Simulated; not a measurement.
# ZrO2 (Cubic zirconia): what the settings do to the optical spectrum

Aim: to see which settings the spectrum of ZrO2 (Cubic zirconia) depends on, and what each costs. The cell comes from an older database entry, whose edges can differ from later determinations, mostly by under a per cent.

Calculated with an electronic-structure code; DFT, PBE, plane-wave PAW, default files, scalar-relativistic, independent-particle optical response without local fields.

The database entry behind the starting cell differs from later determinations by our own check (about 0.5 % short), so it need not match the best structure at ambient conditions.

## 1. Starting point

Symmetry: Fm-3m, No. 225, cubic system. Conventional cell: a = 5.070 Å, b = 5.070 Å, c = 5.070 Å, α = 90.00°, β = 90.00°, γ = 90.00°. Zr has 8 O at 2.20 Å nearest. O has 4 Zr at 2.20 Å nearest. Farther neighbours and most contacts between anions are not listed.

## 2. Spectrum

The spectrum is a sum over vertical transitions between filled and empty bands at the fixed density, so many empty bands are needed.

input.yaml

```yaml
crystal:
  lattice:
    - [0.0, 2.535, 2.535]
    - [2.535, 0.0, 2.535]
    - [2.535, 2.535, 0.0]
  atoms:
    - { symbol: Zr, position: [0.0, 0.0, 0.0] }
    - { symbol: O, position: [0.75, 0.75, 0.75] }
    - { symbol: O, position: [0.25, 0.25, 0.25] }
kpoints:
  mp_grid: { grid: [8, 8, 8] }
scf:
  occupations: { method: fixed }
hamiltonian:
  xc: pbe
  pseudopotentials: { kind: paw }
output:
  optics:
    e_range: [0, 14]
    de: 0.05
    sigma: 0.1
    nscf_kmesh: { grid: [8, 8, 8] }
    bands: { spectra_wanted_up_to: 14 }
```

Run with:

```sh
> dft run input.yaml --threads 4 --pin off --max-ram 8192MiB --backend cpu --events-out ev --progress --plain --runs-dir out
```

Numbers of over 12 decimals in the logs are rounded to 6 here.

The program printed:

```text
[...]
Crystal: 3 atoms, lattice volume = 32.581 Å³
Basis set: ecut = 420 eV, 609 PW (Γ)
Bands: 16, of which v1, the nominal top of the filled ones, is band 12 counted from 1 (11 counted from 0)
[...]
Space group: Fm-3m (ITA 225), of the structure as read, at distance tolerance 3.2e-5 Å
k-points: 29 of 512
[...]
preconditioner: auto → none  [insulator: Δε(μ)=3.425 eV  Ē_g=17.353 eV  n_scr=14 (ndim 8)  ℏωp=30.5 eV  f_vac=0.023  ε∞_Penn≈4.1]
[...]
SCF 1 converged in 8 iterations: F = -5323.801809 eV  dr2 = 8.16e-13
[...]
SCF converged after 8 iterations
Free energy (F): -5323.801809 eV
[...]
Fermi energy:    12.345567 eV
[...]
(head of the table of spectra)
# eps_inf(xx yy zz) = 5.901924 5.901924 5.901924
# eps_inf_bands = all
# eps_inf_summed_bands(xx yy zz) = 5.773275 5.773275 5.773275
# eps_inf_completed(xx yy zz) = 5.901924 5.901924 5.901924
# k_sum = mesh_cells
# eps2_relative_error = 0.0017
# eps_inf_relative_error = 0.0038
# f_sum_n_eff(xx yy zz) = 15.688702 15.688702 15.688702 of n_electrons = 24.000000
# f_sum_n_eff_momentum_only(xx yy zz) = 14.981810 14.981810 14.981810
# n_bands = 25
# n_bands_set_by = photon_energy
# valid_up_to_ev = 21.862963
# evaluated_top_ev = 76.500000
# all_electron_strengths = true
# band_completion = completed
# lanczos_steps = 12
# wanted_up_to_ev = 14.000000
# change_inside_cells = 0.0035 (estimated)
```

The job ended after 3.1 s (4 threads of Intel Xeon Platinum 8375C at 2.90GHz (Ice Lake), shared host; peak memory 0.64 GiB).

Read-outs, printed or worked out from the files:

* electronic dielectric constant ε∞, mean over x, y and z (by symmetry where fewer were run): 5.902
* absorption onset, first axis (α over 10⁴ cm⁻¹, or the direct gap if that lies higher): 3.855 eV
* main peak of Im epsilon, first axis: 8.655 eV
* least direct gap on the mesh: 3.844 eV
* bands summed: 25
* spectra valid up to: 21.86 eV
* program's estimate of the k-sum error in Im epsilon: 0.17 %
* electrons in the f-sum: 15.69

Im ε, any direction against photon energy; read off at these points:

| photon energy (eV) | Im ε, any direction |
| --- | --- |
| 3.50 | 0 |
| 4.00 | 1.38 |
| 4.50 | 3.60 |
| 5.00 | 3.93 |
| 5.50 | 5.02 |
| 6.00 | 5.07 |
| 6.50 | 5.80 |
| 7.00 | 6.90 |
| 7.50 | 10.3 |
| 8.00 | 12.1 |
| 8.20 | 12.3 |
| 8.50 | 10.9 |
| 8.65 | 12.5 |
| 9.00 | 7.43 |
| 9.50 | 4.89 |
| 10.00 | 4.45 |
| 10.50 | 4.00 |
| 10.60 | 4.50 |
| 11.00 | 3.48 |
| 11.50 | 2.20 |
| 12.00 | 1.57 |
| 12.50 | 1.04 |
| 13.00 | 0.402 |
| 13.50 | 0.300 |
| 14.00 | 0.412 |

The Im ε, any direction has its highest peak at 8.65 eV. 

## 3. Scissors of 0.4 eV

A scissors shift moves all empty bands up rigidly, as a cheap stand-in for the quasiparticle correction.

input.yaml, as its differences from that of step 2:

```diff
@@ -21,2 +21,3 @@
     sigma: 0.1
+    scissors: 0.4
     nscf_kmesh: { grid: [8, 8, 8] }
```

The program printed:

```text
[...]
Crystal: 3 atoms, lattice volume = 32.581 Å³
Basis set: ecut = 420 eV, 609 PW (Γ)
Bands: 16, of which v1, the nominal top of the filled ones, is band 12 counted from 1 (11 counted from 0)
[...]
k-points: 29 of 512
[...]
SCF 1 converged in 8 iterations: F = -5323.801809 eV  dr2 = 8.16e-13
[...]
SCF converged after 8 iterations
Free energy (F): -5323.801809 eV
[...]
Fermi energy:    12.345567 eV
[...]
(head of the table of spectra)
# eps_inf(xx yy zz) = 5.668304 5.668304 5.668304
# eps_inf_bands = all
# eps_inf_summed_bands(xx yy zz) = 5.540983 5.540983 5.540983
# eps_inf_completed(xx yy zz) = 5.668304 5.668304 5.668304
# k_sum = mesh_cells
# eps2_relative_error = 0.0017
# eps_inf_relative_error = 0.0038
# f_sum_n_eff(xx yy zz) = 15.688702 15.688702 15.688702 of n_electrons = 24.000000
# f_sum_n_eff_momentum_only(xx yy zz) = 14.981810 14.981810 14.981810
# n_bands = 25
# n_bands_set_by = photon_energy
# valid_up_to_ev = 22.262963
# evaluated_top_ev = 76.900000
# all_electron_strengths = true
# band_completion = completed
# lanczos_steps = 12
# wanted_up_to_ev = 14.000000
# change_inside_cells = 0.0034 (estimated)
```

It took 3.2 s on 4 threads; peak memory 0.65 GiB; 11 s of CPU time.

Read-outs, printed or worked out from the files:

```
electronic dielectric constant ε∞, mean over x, y and z (by symmetry where fewer were run) : 5.668
absorption onset, first axis (α over 10⁴ cm⁻¹, or the direct gap if that lies higher)      : 4.252 eV
main peak of Im epsilon, first axis                                                        : 9.055 eV
least direct gap on the mesh                                                               : 4.244 eV
spectra valid up to                                                                        : 22.26 eV
```

The runs together. The Im ε by photon energy; read off at these points:

| photon energy (eV) | base run | scissors of 0.4 eV |
| --- | --- | --- |
| 3.500 | 0 | 0 |
| 3.750 | 0.00464 | 0 |
| 4.000 | 1.38 | 0 |
| 4.250 | 3.21 | 0.133 |
| 4.500 | 3.60 | 2.30 |
| 4.750 | 3.59 | 3.65 |
| 5.000 | 3.93 | 3.49 |
| 5.250 | 4.66 | 3.71 |
| 5.500 | 5.02 | 4.05 |
| 5.750 | 4.69 | 5.02 |
| 6.000 | 5.07 | 4.54 |
| 6.250 | 5.74 | 4.81 |
| 6.500 | 5.80 | 5.46 |
| 6.750 | 5.78 | 5.77 |
| 7.000 | 6.90 | 5.78 |
| 7.250 | 9.31 | 5.90 |
| 7.500 | 10.3 | 8.12 |
| 7.750 | 10.6 | 9.65 |
| 8.000 | 12.1 | 10.5 |
| 8.200 | 12.3 | 11.1 |
| 8.250 | 12.3 | 11.6 |
| 8.500 | 10.9 | 12.1 |
| 8.650 | 12.5 | 12.3 |
| 8.750 | 11.4 | 11.6 |
| 9.000 | 7.43 | 12.1 |
| 9.050 | 6.92 | 12.5 |
| 9.250 | 5.75 | 9.67 |
| 9.500 | 4.89 | 6.54 |
| 9.750 | 4.44 | 5.37 |
| 10.000 | 4.45 | 4.64 |
| 10.250 | 3.87 | 4.39 |
| 10.500 | 4.00 | 4.33 |
| 10.600 | 4.50 | 4.08 |
| 10.750 | 4.20 | 3.48 |
| 11.000 | 3.48 | 4.50 |
| 11.250 | 2.70 | 3.93 |
| 11.500 | 2.20 | 3.17 |
| 11.750 | 1.70 | 2.46 |
| 12.000 | 1.57 | 2.01 |
| 12.250 | 1.48 | 1.58 |
| 12.500 | 1.04 | 1.58 |
| 12.750 | 0.666 | 1.36 |
| 13.000 | 0.402 | 0.868 |
| 13.250 | 0.308 | 0.525 |
| 13.500 | 0.300 | 0.361 |
| 13.750 | 0.336 | 0.290 |
| 14.000 | 0.412 | 0.312 |

ε∞ goes from 5.90 to 5.67, the least direct gap goes from 3.84 to 4.24 eV, the onset goes from 3.85 to 4.25 eV and the main peak goes from 8.65 to 9.05 eV, at about the same cost.

## 4. Scissors of 0.8 eV

input.yaml, as its differences from that of step 3:

```diff
@@ -21,3 +21,3 @@
     sigma: 0.1
-    scissors: 0.4
+    scissors: 0.8
     nscf_kmesh: { grid: [8, 8, 8] }
```

The program printed:

```text
[...]
Crystal: 3 atoms, lattice volume = 32.581 Å³
Basis set: ecut = 420 eV, 609 PW (Γ)
Bands: 16, of which v1, the nominal top of the filled ones, is band 12 counted from 1 (11 counted from 0)
[...]
k-points: 29 of 512
[...]
SCF 1 converged in 8 iterations: F = -5323.801809 eV  dr2 = 8.16e-13
[...]
SCF converged after 8 iterations
Free energy (F): -5323.801809 eV
[...]
Fermi energy:    12.345567 eV
[...]
(head of the table of spectra)
# eps_inf(xx yy zz) = 5.459083 5.459083 5.459083
# eps_inf_bands = all
# eps_inf_summed_bands(xx yy zz) = 5.333050 5.333050 5.333050
# eps_inf_completed(xx yy zz) = 5.459083 5.459083 5.459083
# k_sum = mesh_cells
# eps2_relative_error = 0.0017
# eps_inf_relative_error = 0.0038
# f_sum_n_eff(xx yy zz) = 15.688702 15.688702 15.688702 of n_electrons = 24.000000
# f_sum_n_eff_momentum_only(xx yy zz) = 14.981810 14.981810 14.981810
# n_bands = 25
# n_bands_set_by = photon_energy
# valid_up_to_ev = 22.662963
# evaluated_top_ev = 77.300000
# all_electron_strengths = true
# band_completion = completed
# lanczos_steps = 10
# wanted_up_to_ev = 14.000000
# change_inside_cells = 0.0017 (estimated)
```

Run time: 3.1 s. Hardware: 4 threads; peak memory 0.64 GiB; 10 s of CPU time.

Numbers from this step:

| Quantity | Value |
| --- | --- |
| electronic dielectric constant ε∞, mean over x, y and z (by symmetry where fewer were run) | 5.459 |
| absorption onset, first axis (α over 10⁴ cm⁻¹, or the direct gap if that lies higher) | 4.648 eV |
| main peak of Im epsilon, first axis | 9.455 eV |
| least direct gap on the mesh | 4.644 eV |
| spectra valid up to | 22.66 eV |

The runs together. Table of Im ε by photon energy; read off at these points:

| photon energy (eV) | base run | scissors of 0.8 eV |
| --- | --- | --- |
| 3.50 | 0 | 0 |
| 4.00 | 1.38 | 0 |
| 4.50 | 3.60 | 4.5e-4 |
| 5.00 | 3.93 | 2.94 |
| 5.50 | 5.02 | 3.55 |
| 6.00 | 5.07 | 4.39 |
| 6.50 | 5.80 | 4.49 |
| 7.00 | 6.90 | 5.67 |
| 7.50 | 10.3 | 5.76 |
| 8.00 | 12.1 | 8.95 |
| 8.20 | 12.3 | 9.78 |
| 8.50 | 10.9 | 10.4 |
| 8.65 | 12.5 | 11.6 |
| 9.00 | 7.43 | 12.3 |
| 9.50 | 4.89 | 12.2 |
| 10.00 | 4.45 | 5.97 |
| 10.50 | 4.00 | 4.49 |
| 10.60 | 4.50 | 4.40 |
| 11.00 | 3.48 | 4.08 |
| 11.50 | 2.20 | 4.35 |
| 12.00 | 1.57 | 2.84 |
| 12.50 | 1.04 | 1.80 |
| 13.00 | 0.402 | 1.50 |
| 13.50 | 0.300 | 0.740 |
| 14.00 | 0.412 | 0.325 |

ε∞ goes from 5.90 to 5.46, the least direct gap goes from 3.84 to 4.64 eV, the onset goes from 3.85 to 4.65 eV and the main peak goes from 8.65 to 9.45 eV, at about the same cost.

## 5. Scissors of 1.2 eV

The gap is opened by hand; the transitions move up and the static response falls.

input.yaml, as its differences from that of step 4:

```diff
@@ -21,3 +21,3 @@
     sigma: 0.1
-    scissors: 0.8
+    scissors: 1.2
     nscf_kmesh: { grid: [8, 8, 8] }
```

The program printed:

```text
[...]
Crystal: 3 atoms, lattice volume = 32.581 Å³
Basis set: ecut = 420 eV, 609 PW (Γ)
Bands: 16, of which v1, the nominal top of the filled ones, is band 12 counted from 1 (11 counted from 0)
[...]
k-points: 29 of 512
[...]
SCF 1 converged in 8 iterations: F = -5323.801809 eV  dr2 = 8.16e-13
[...]
SCF converged after 8 iterations
Free energy (F): -5323.801809 eV
[...]
Fermi energy:    12.345567 eV
[...]
(head of the table of spectra)
# eps_inf(xx yy zz) = 5.269948 5.269948 5.269948
# eps_inf_bands = all
# eps_inf_summed_bands(xx yy zz) = 5.126998 5.126998 5.126998
# eps_inf_completed(xx yy zz) = 5.269948 5.269948 5.269948
# k_sum = mesh_cells
# eps2_relative_error = 0.0019
# eps_inf_relative_error = 0.0039
# f_sum_n_eff(xx yy zz) = 15.327077 15.327077 15.327077 of n_electrons = 24.000000
# f_sum_n_eff_momentum_only(xx yy zz) = 14.702429 14.702429 14.702429
# n_bands = 24
# n_bands_set_by = photon_energy
# valid_up_to_ev = 21.411848
# evaluated_top_ev = 75.800000
# all_electron_strengths = true
# band_completion = completed
# lanczos_steps = 9
# wanted_up_to_ev = 14.000000
# change_inside_cells = 0.0009 (estimated)
```

Wall time 2.9 s (4 threads); peak memory 0.63 GiB; 9.8 s of CPU time.

Numbers from this step:

```
electronic dielectric constant ε∞, mean over x, y and z (by symmetry where fewer were run) : 5.270
absorption onset, first axis (α over 10⁴ cm⁻¹, or the direct gap if that lies higher)      : 5.044 eV
main peak of Im epsilon, first axis                                                        : 9.855 eV
least direct gap on the mesh                                                               : 5.044 eV
bands summed                                                                               : 24
spectra valid up to                                                                        : 21.41 eV
program's estimate of the k-sum error in Im epsilon                                        : 0.19 %
electrons in the f-sum                                                                     : 15.33
```

The runs together. Table of Im ε by photon energy; read off at these points:

| photon energy (eV) | base run | scissors of 1.2 eV |
| --- | --- | --- |
| 3.50 | 0 | 0 |
| 4.00 | 1.38 | 0 |
| 4.50 | 3.60 | 0 |
| 5.00 | 3.93 | 0.0307 |
| 5.50 | 5.02 | 3.46 |
| 6.00 | 5.07 | 3.64 |
| 6.50 | 5.80 | 4.90 |
| 7.00 | 6.90 | 4.82 |
| 7.50 | 10.3 | 5.77 |
| 8.00 | 12.1 | 5.81 |
| 8.20 | 12.3 | 6.90 |
| 8.50 | 10.9 | 9.55 |
| 8.65 | 12.5 | 10.0 |
| 9.00 | 7.43 | 11.1 |
| 9.50 | 4.89 | 12.0 |
| 9.85 | 4.39 | 12.5 |
| 10.00 | 4.45 | 10.5 |
| 10.50 | 4.00 | 5.55 |
| 10.60 | 4.50 | 5.20 |
| 11.00 | 3.48 | 4.40 |
| 11.50 | 2.20 | 3.64 |
| 12.00 | 1.57 | 4.06 |
| 12.50 | 1.04 | 2.58 |
| 13.00 | 0.402 | 1.63 |
| 13.50 | 0.300 | 1.44 |
| 14.00 | 0.412 | 0.590 |

ε∞ goes from 5.90 to 5.27, the least direct gap goes from 3.84 to 5.04 eV, the onset goes from 3.85 to 5.04 eV and the main peak goes from 8.65 to 9.85 eV, at about the same cost.

## 6. Scissors of 1.6 eV

input.yaml, as its differences from that of step 5:

```diff
@@ -21,3 +21,3 @@
     sigma: 0.1
-    scissors: 1.2
+    scissors: 1.6
     nscf_kmesh: { grid: [8, 8, 8] }
```

The program printed:

```text
[...]
Crystal: 3 atoms, lattice volume = 32.581 Å³
Basis set: ecut = 420 eV, 609 PW (Γ)
Bands: 16, of which v1, the nominal top of the filled ones, is band 12 counted from 1 (11 counted from 0)
[...]
k-points: 29 of 512
[...]
SCF 1 converged in 8 iterations: F = -5323.801809 eV  dr2 = 8.16e-13
[...]
SCF converged after 8 iterations
Free energy (F): -5323.801809 eV
[...]
Fermi energy:    12.345567 eV
[...]
(head of the table of spectra)
# eps_inf(xx yy zz) = 5.098629 5.098629 5.098629
# eps_inf_bands = all
# eps_inf_summed_bands(xx yy zz) = 4.957117 4.957117 4.957117
# eps_inf_completed(xx yy zz) = 5.098629 5.098629 5.098629
# k_sum = mesh_cells
# eps2_relative_error = 0.0019
# eps_inf_relative_error = 0.0041
# f_sum_n_eff(xx yy zz) = 15.327077 15.327077 15.327077 of n_electrons = 24.000000
# f_sum_n_eff_momentum_only(xx yy zz) = 14.702429 14.702429 14.702429
# n_bands = 24
# n_bands_set_by = photon_energy
# valid_up_to_ev = 21.811848
# evaluated_top_ev = 76.200000
# all_electron_strengths = true
# band_completion = completed
# lanczos_steps = 8
# wanted_up_to_ev = 14.000000
# change_inside_cells = 0.0006 (estimated)
```

It took 2.8 s on 4 threads; peak memory 0.63 GiB.

Numbers from this step:

- electronic dielectric constant ε∞, mean over x, y and z (by symmetry where fewer were run): 5.099
- absorption onset, first axis (α over 10⁴ cm⁻¹, or the direct gap if that lies higher): 5.444 eV
- main peak of Im epsilon, first axis: 10.25 eV
- least direct gap on the mesh: 5.444 eV
- spectra valid up to: 21.81 eV

[end of part 1 of 2]

[Logs are printed without paths, hosts, clocks, repeated set-up lines and the standing remarks that a program may print on its own settings, such as how far it seeks lower states.]

[Hosts, paths, dates, database ids (printed as entryN), source tags and the programs' standing remarks are cut or masked in the printed files.]
